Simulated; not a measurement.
# Preparing SrClF (P4/nmm) as a host crystal, part 2 of 2

Aim: the runs on the perfect crystal SrClF (P4/nmm) that a defect calculation needs first.

Plane-wave PAW DFT, LDA; single point of the host's primitive cell on a dense mesh (the session's first sound run).

So far: The starting structure; Primitive cell on a dense mesh; Self-consistent run; Defect free supercell relaxed from its symmetric sites.

## 5. Defect free supercell relaxed from displaced atoms

This step: plane-wave PAW DFT, LDA; relaxation of the defect-free supercell from random displacements, a test of the host's stability.

pristine.rattled/input.yaml reads:

```yaml
crystal:
  lattice:
    - [8.0362577843, 0.0, 0.0]
    - [0.0, 8.0362577843, 0.0]
    - [0.0, 0.0, 13.5964275676]
  atoms:
    - { symbol: Sr, position: [0.0, 0.25, 0.3990293767] }
    - { symbol: Sr, position: [0.25, 0.0, 0.1009706233] }
    - { symbol: Cl, position: [0.25, 0.0, 0.321947629] }
    - { symbol: Cl, position: [0.0, 0.25, 0.178052371] }
    - { symbol: F, position: [0.25, 0.25, 0.0] }
    - { symbol: F, position: [0.0, 0.0, 0.0] }
    - { symbol: Sr, position: [0.0, 0.25, 0.8990293767] }
    - { symbol: Sr, position: [0.25, 0.0, 0.6009706233] }
    - { symbol: Cl, position: [0.25, 0.0, 0.821947629] }
    - { symbol: Cl, position: [0.0, 0.25, 0.678052371] }
    - { symbol: F, position: [0.25, 0.25, 0.5] }
    - { symbol: F, position: [0.0, 0.0, 0.5] }
    - { symbol: Sr, position: [0.0, 0.75, 0.3990293767] }
    - { symbol: Sr, position: [0.25, 0.5, 0.1009706233] }
    - { symbol: Cl, position: [0.25, 0.5, 0.321947629] }
    - { symbol: Cl, position: [0.0, 0.75, 0.178052371] }
    - { symbol: F, position: [0.25, 0.75, 0.0] }
    - { symbol: F, position: [0.0, 0.5, 0.0] }
    - { symbol: Sr, position: [0.0, 0.75, 0.8990293767] }
    - { symbol: Sr, position: [0.25, 0.5, 0.6009706233] }
    - { symbol: Cl, position: [0.25, 0.5, 0.821947629] }
    - { symbol: Cl, position: [0.0, 0.75, 0.678052371] }
    - { symbol: F, position: [0.25, 0.75, 0.5] }
    - { symbol: F, position: [0.0, 0.5, 0.5] }
    - { symbol: Sr, position: [0.5, 0.25, 0.3990293767] }
    - { symbol: Sr, position: [0.75, 0.0, 0.1009706233] }
    - { symbol: Cl, position: [0.75, 0.0, 0.321947629] }
    - { symbol: Cl, position: [0.5, 0.25, 0.178052371] }
    - { symbol: F, position: [0.75, 0.25, 0.0] }
    - { symbol: F, position: [0.5, 0.0, 0.0] }
    - { symbol: Sr, position: [0.5, 0.25, 0.8990293767] }
    - { symbol: Sr, position: [0.75, 0.0, 0.6009706233] }
    - { symbol: Cl, position: [0.75, 0.0, 0.821947629] }
    - { symbol: Cl, position: [0.5, 0.25, 0.678052371] }
    - { symbol: F, position: [0.75, 0.25, 0.5] }
    - { symbol: F, position: [0.5, 0.0, 0.5] }
    - { symbol: Sr, position: [0.5, 0.75, 0.3990293767] }
    - { symbol: Sr, position: [0.75, 0.5, 0.1009706233] }
    - { symbol: Cl, position: [0.75, 0.5, 0.321947629] }
    - { symbol: Cl, position: [0.5, 0.75, 0.178052371] }
    - { symbol: F, position: [0.75, 0.75, 0.0] }
    - { symbol: F, position: [0.5, 0.5, 0.0] }
    - { symbol: Sr, position: [0.5, 0.75, 0.8990293767] }
    - { symbol: Sr, position: [0.75, 0.5, 0.6009706233] }
    - { symbol: Cl, position: [0.75, 0.5, 0.821947629] }
    - { symbol: Cl, position: [0.5, 0.75, 0.678052371] }
    - { symbol: F, position: [0.75, 0.75, 0.5] }
    - { symbol: F, position: [0.5, 0.5, 0.5] }
basis:
  ecutwfc: 420
  xc_grid: 2
hamiltonian:
  xc: lda
kpoints:
  mp_grid: { grid: [1, 1, 1] }
scf:
  occupations: { method: fermi_dirac, width: 0.01 }
  max_iter: 80
output:
  forces: true
relax:
  f_tol: 0.01
  max_steps: 120
  random_displacement: { amplitude: 0.08, seed: 57 }
checkpoint:
  write: "../pristine.rattled.run"
  compress: false
  write_wavefunctions: false
  write_every: 100000
```

Run with:

```bash
dft run input.yaml --threads 4 --pin off --max-ram 7536MiB --backend cpu --events-out ev --progress --plain --runs-dir out
```

Numbers of over 12 decimals in the logs are rounded to 6 here.

Output:

```text
[...]
Crystal: 48 atoms, lattice volume = 878.077 Å³
Basis set: ecut = 420 eV, 17213 PW (Γ), exchange–correlation on 108×108×192 points (8 copies of the dense FFT grid, shifted against one another)
Bands: 240, of which v1, the nominal top of the filled ones, is band 192 counted from 1 (191 counted from 0)
Symmetry: 1 space group operations
k-points: 1
[...]
SCF iter   1: F=—  HF=-84629.307651 eV  |F-HF|=—  |Δ(HF+E_count)|=         —  Δρ=1.32e-2  dr2=1.11e0  ethr=1.77e-3  ⟨swp⟩=9.0  Hψ=1344  notcnv=0  defer=32
[...]
SCF iter   7: F=-84629.001759 eV  HF=-84629.001759 eV  |F-HF|=1.40e-7  |Δ(HF+E_count)|=   1.32e-6  Δρ=7.95e-6  dr2=3.82e-7  ethr=6.51e-10  ⟨swp⟩=5.0  Hψ=825  notcnv=0
SCF 1 converged in 7 iterations: F = -84629.001759 eV  dr2 = 3.82e-7
[...]
relax step   1: F+E_penalty+E_count = -84629.00175924 eV  Δ(F+E_penalty+E_count) = +0.000e0 eV  max|allowed force component| = 9.325e-1 eV/Å  Δτ_max = 0.0000 Å  (7 SCF iters, dr2 threshold 2.50e-6 eV, accepted)
[...]
relax step   2: F+E_penalty+E_count = -84629.45307925 eV  Δ(F+E_penalty+E_count) = -4.513e-1 eV  max|allowed force component| = 7.073e-1 eV/Å  Δτ_max = 0.1819 Å  (6 SCF iters, dr2 threshold 5.43e-5 eV, accepted)
relax step   3: F+E_penalty+E_count = -84629.80298990 eV  Δ(F+E_penalty+E_count) = -3.499e-1 eV  max|allowed force component| = 2.056e-2 eV/Å  Δτ_max = 0.0921 Å  (6 SCF iters, dr2 threshold 3.13e-5 eV, accepted)
relax step   4: F+E_penalty+E_count = -84629.80299098 eV  Δ(F+E_penalty+E_count) = -1.081e-6 eV  max|allowed force component| = 1.996e-2 eV/Å  Δτ_max = 0.0000 Å  (4 SCF iters, accepted)
SCF iter   1: F=—  HF=-84629.802557 eV  |F-HF|=—  |Δ(HF+E_count)|=         —  Δρ=4.13e-4  dr2=1.25e-3  ethr=4.13e-6  ⟨swp⟩=5.0  Hψ=469  notcnv=0  defer=44
[...]
SCF iter   6: F=-84629.803611 eV  HF=-84629.803611 eV  |F-HF|=9.75e-10  |Δ(HF+E_count)|=   9.14e-9  Δρ=1.19e-6  dr2=1.18e-8  ethr=2.60e-11  ⟨swp⟩=4.0  Hψ=722  notcnv=0
SCF 5 converged in 6 iterations: F = -84629.803611 eV  dr2 = 1.18e-8
relax step   5: F+E_penalty+E_count = -84629.80361111 eV  Δ(F+E_penalty+E_count) = -6.201e-4 eV  max|allowed force component| = 1.941e-3 eV/Å  Δτ_max = 0.0048 Å  (6 SCF iters, accepted)
SCF converged after 6 iterations
Free energy (F): -84629.803611 eV
[...]
Internal energy: -84629.803611 eV  (E = F + TS)
E sigma→0 (E₀):  -84629.803611 eV
Fermi energy:    7.914175 eV
[...]
--- Forces (eV/Å), atoms counted from 1 ---
  atom   1  Sr     0.00037884    -0.00038780     0.00142621
  atom   2  Sr    -0.00019014     0.00043527    -0.00056514
  atom   3  Cl    -0.00001771     0.00023774     0.00184884
  atom   4  Cl     0.00029650     0.00012769    -0.00103003
  atom   5  F     -0.00015439     0.00001573    -0.00025182
  atom   6  F      0.00019577    -0.00019840    -0.00007562
  atom   7  Sr    -0.00025468     0.00015174     0.00069796
  atom   8  Sr    -0.00018401     0.00020431    -0.00120798
  atom   9  Cl     0.00007201    -0.00078829     0.00155749
  atom  10  Cl     0.00026300     0.00002174    -0.00152048
  atom  11  F      0.00012742     0.00005258    -0.00025143
  atom  12  F     -0.00007325    -0.00038682    -0.00011890
  atom  13  Sr     0.00016527    -0.00019704     0.00116326
  atom  14  Sr     0.00012302     0.00010358    -0.00005220
  atom  15  Cl    -0.00024546     0.00017393     0.00172092
  atom  16  Cl    -0.00006114    -0.00011630    -0.00152325
  atom  17  F      0.00019697    -0.00007496     0.00030967
  atom  18  F      0.00007628    -0.00009369     0.00013785
  atom  19  Sr    -0.00014842    -0.00014724     0.00127573
  atom  20  Sr     0.00000508     0.00015190    -0.00187261
  atom  21  Cl    -0.00023899     0.00056823     0.00161019
  atom  22  Cl    -0.00072326     0.00022545    -0.00149565
  atom  23  F      0.00006300    -0.00005605    -0.00034939
  atom  24  F     -0.00005328    -0.00006542    -0.00041844
  atom  25  Sr     0.00041375    -0.00018769     0.00141887
  atom  26  Sr    -0.00005430     0.00011909    -0.00006564
  atom  27  Cl     0.00004343     0.00006373     0.00116732
  atom  28  Cl     0.00017891    -0.00013720    -0.00143283
  atom  29  F     -0.00026074    -0.00009980    -0.00000218
  atom  30  F     -0.00022770     0.00023177     0.00010630
  atom  31  Sr    -0.00053778     0.00017336     0.00093695
  atom  32  Sr     0.00007629    -0.00048438    -0.00100777
  atom  33  Cl    -0.00011582     0.00051403     0.00149946
  atom  34  Cl     0.00005877     0.00048196    -0.00185582
  atom  35  F      0.00031900     0.00011848    -0.00046850
  atom  36  F      0.00000901     0.00006140    -0.00008290
  atom  37  Sr     0.00001505     0.00041913     0.00194150
  atom  38  Sr    -0.00006904    -0.00017787    -0.00119686
  atom  39  Cl     0.00031339     0.00008497     0.00129424
  atom  40  Cl    -0.00006587    -0.00031431    -0.00130671
  atom  41  F     -0.00011179     0.00014177     0.00027734
  atom  42  F      0.00013838    -0.00013582    -0.00026242
  atom  43  Sr    -0.00022917     0.00023897     0.00034636
  atom  44  Sr     0.00012252    -0.00032293    -0.00100354
  atom  45  Cl     0.00023802    -0.00027696     0.00168152
  atom  46  Cl     0.00008070    -0.00056207    -0.00162962
  atom  47  F      0.00004496    -0.00015917    -0.00060611
  atom  48  F      0.00005314     0.00021295    -0.00075908
  max |Σ_I F_I| component: 5.15e-5 eV/Å
--- Relaxed structure (5 steps of the walk, 5 accepted, 0 SCFs on fresh bases) ---
  F+E_penalty+E_count = -84629.80361111 eV   max|allowed force component| = 1.941e-3 eV/Å
  atoms:
    - { symbol: Sr, position: [0.000658, 0.250289, 0.399556] }
    - { symbol: Sr, position: [0.250705, 0.000251, 0.101945] }
    - { symbol: Cl, position: [0.250670, 0.000262, 0.322774] }
    - { symbol: Cl, position: [0.000676, 0.250265, 0.178716] }
    - { symbol: F, position: [0.250713, 0.250257, 0.000760] }
    - { symbol: F, position: [0.000701, 0.000262, 0.000753] }
    - { symbol: Sr, position: [0.000711, 0.250262, 0.899559] }
    - { symbol: Sr, position: [0.250680, 0.000271, 0.601959] }
    - { symbol: Cl, position: [0.250693, 0.000308, 0.822788] }
    - { symbol: Cl, position: [0.000657, 0.250275, 0.678734] }
    - { symbol: F, position: [0.250661, 0.250275, 0.500763] }
    - { symbol: F, position: [0.000676, 0.000293, 0.500760] }
    - { symbol: Sr, position: [0.000672, 0.750283, 0.399567] }
    - { symbol: Sr, position: [0.250692, 0.500261, 0.101936] }
    - { symbol: Cl, position: [0.250684, 0.500263, 0.322773] }
    - { symbol: Cl, position: [0.000695, 0.750264, 0.178730] }
    - { symbol: F, position: [0.250693, 0.750264, 0.000739] }
    - { symbol: F, position: [0.000696, 0.500271, 0.000744] }
    - { symbol: Sr, position: [0.000707, 0.750268, 0.899541] }
    - { symbol: Sr, position: [0.250675, 0.500264, 0.601976] }
    - { symbol: Cl, position: [0.250720, 0.500228, 0.822789] }
    - { symbol: Cl, position: [0.000726, 0.750263, 0.678729] }
    - { symbol: F, position: [0.250676, 0.750266, 0.500762] }
    - { symbol: F, position: [0.000674, 0.500278, 0.500767] }
    - { symbol: Sr, position: [0.500651, 0.250273, 0.399556] }
    - { symbol: Sr, position: [0.750707, 0.000259, 0.101941] }
    - { symbol: Cl, position: [0.750675, 0.000267, 0.322790] }
    - { symbol: Cl, position: [0.500691, 0.250265, 0.178722] }
    - { symbol: F, position: [0.750714, 0.250272, 0.000752] }
    - { symbol: F, position: [0.500714, 0.000252, 0.000749] }
    - { symbol: Sr, position: [0.500725, 0.250256, 0.899560] }
    - { symbol: Sr, position: [0.750671, 0.000290, 0.601956] }
    - { symbol: Cl, position: [0.750715, 0.000237, 0.822786] }
    - { symbol: Cl, position: [0.500688, 0.250240, 0.678741] }
    - { symbol: F, position: [0.750653, 0.250281, 0.500763] }
    - { symbol: F, position: [0.500667, 0.000268, 0.500751] }
    - { symbol: Sr, position: [0.500668, 0.750259, 0.399551] }
    - { symbol: Sr, position: [0.750704, 0.500270, 0.101959] }
    - { symbol: Cl, position: [0.750658, 0.500275, 0.322794] }
    - { symbol: Cl, position: [0.500695, 0.750279, 0.178716] }
    - { symbol: F, position: [0.750715, 0.750253, 0.000748] }
    - { symbol: F, position: [0.500705, 0.500265, 0.000762] }
    - { symbol: Sr, position: [0.500709, 0.750254, 0.899562] }
    - { symbol: Sr, position: [0.750667, 0.500284, 0.601961] }
    - { symbol: Cl, position: [0.750682, 0.500281, 0.822777] }
    - { symbol: Cl, position: [0.500668, 0.750305, 0.678740] }
    - { symbol: F, position: [0.750668, 0.750282, 0.500772] }
    - { symbol: F, position: [0.500662, 0.500267, 0.500778] }
```

Elapsed: 16 s, on 4 threads of Intel Xeon Platinum 8259CL at 2.50GHz (Skylake/Cascade Lake), shared host; peak memory 1.1 GiB.

Step by step:

| step | energy less that of the first step (eV) | largest force component (eV/Å) |
| --- | --- | --- |
| 1 | 0.0000 | 0.9325 |
| 2 | -0.4513 | 0.7073 |
| 3 | -0.8012 | 0.0206 |
| 4 | -0.8012 | 0.0200 |
| 5 | -0.8019 | 0.0019 |

The relaxation ends 17 meV an atom lower than the displaced start, with a largest force component of 0.0019 eV/Å.

## 6. Outcome

```json
{"supercell relaxed in its symmetry less the displaced and relaxed one": "0.000 eV", "energy an atom at the zone centre alone less that on the dense mesh": "0.016 eV"}
```

Step 5: The energy fell by 0.802 eV from the randomly displaced start; the atoms end within 0.005 Å of the sites as typed, once the mean shift is taken out. The displaced cell ends within 0.01 eV of the symmetric one relaxed in its symmetry, so no lower structure shows in this supercell. All at zero temperature.

[Logs are printed without paths, hosts, clocks, repeated set-up lines and the standing remarks that a program may print on its own settings, such as how far it seeks lower states.]

[Hosts, paths, dates, database ids (printed as entryN), source tags and the programs' standing remarks are cut or masked in the printed files.]

[Runs of the host that timed out are not shown.]

[For some hosts the program warned that the k-mesh of the response run may be too coarse for force constants and the static dielectric constant; such warnings are not always shown.]
